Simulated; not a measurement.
Consider CsPb2Cl5 (I4/mcm).

```xyz
16
Lattice="-4.0535 4.0535 7.3490 4.0535 -4.0535 7.3490 4.0535 4.0535 -7.3490" Properties=species:S:1:pos:R:3 pbc="T T T"
Cs    0.0000    0.0000    3.6745
Cs    0.0000    0.0000   11.0235
Pb    1.3651    2.6884    0.0000
Pb    5.4186    1.3651    0.0000
Pb    2.6884    1.3651    7.3490
Pb   -1.3651    2.6884    7.3490
Cl    2.7977    1.2558    1.8461
Cl    2.7977   -1.2558    9.1951
Cl    1.2558    2.7977    9.1951
Cl    1.2558    5.3093    1.8461
Cl    2.7977   -1.2558    5.5029
Cl    2.7977    1.2558   -1.8461
Cl    1.2558    5.3093   -1.8461
Cl    1.2558    2.7977    5.5029
Cl    0.0000    0.0000    0.0000
Cl    0.0000    0.0000    7.3490
```

The cell and positions come from the Crystallography Open Database and are kept as given unless a step says otherwise. Spin-orbit coupling is left out unless a run names it. PAW set soft_2, made with PBE.

Gaps computed with an electronic-structure code without a self-energy: LDA 3.59 eV and HSE06 4.77 eV.

**Question.** Estimate the G0W0@LDA gap with 4×4×4 mesh, 1096 empty bands, screening to 100 eV, default PAW files.

About 5.27 eV: on its mesh the run moves the gap from 3.59 eV by +1.69 eV. A band edge moves to another state on the way. Among the scalar-relativistic levels given, HSE06 is nearest (−0.50 eV). Bands and cutoff are finite, so the gap is not at the basis limit. The miss can reach some tenths of an eV and take either sign; the mesh is an error of its own. Where an edge is built on 6p states of lead, bismuth or thallium, scalar-relativistic gaps usually stand too wide, by a few tenths to over one eV. The many-body steps are scalar-relativistic: spin-orbit coupling is not in them.

What the underlying runs cost (CsPb2Cl5, 16 atoms, k-mesh 4×4×4, cutoff 420 eV), all on 1 × NVIDIA H100 80GB HBM3 (shared by up to 6 runs) with 3 threads of AMD EPYC 7R13 (Zen 3), shared host:

| run | level | empty bands | screening cutoff | frequencies | wall time |
| --- | --- | --- | --- | --- | --- |
| SCF and bands | LDA | – | – | – | 12 s |
| G0W0 | LDA | 1096 | 100 eV | contour deformation | 5.7 min |
| SCF and bands | HSE06 | – | – | – | 3.7 min |

[Paths, hosts, dates, memory and timing lines, banners, echoed tables and standing remarks are left out of the program output.]

[Logs are printed without paths, hosts, clocks, repeated set-up lines and the standing remarks that a program may print on its own settings, such as how far it seeks lower states.]

[Runs of the session that timed out or met a known fault of the program may be left out.]

[Cells called generated may have been cut or substituted from an entry of the Crystallography Open Database or the Materials Project.]

[Hosts, paths, dates, database ids (printed as entryN), source tags and the programs' standing remarks are cut or masked in the printed files.]
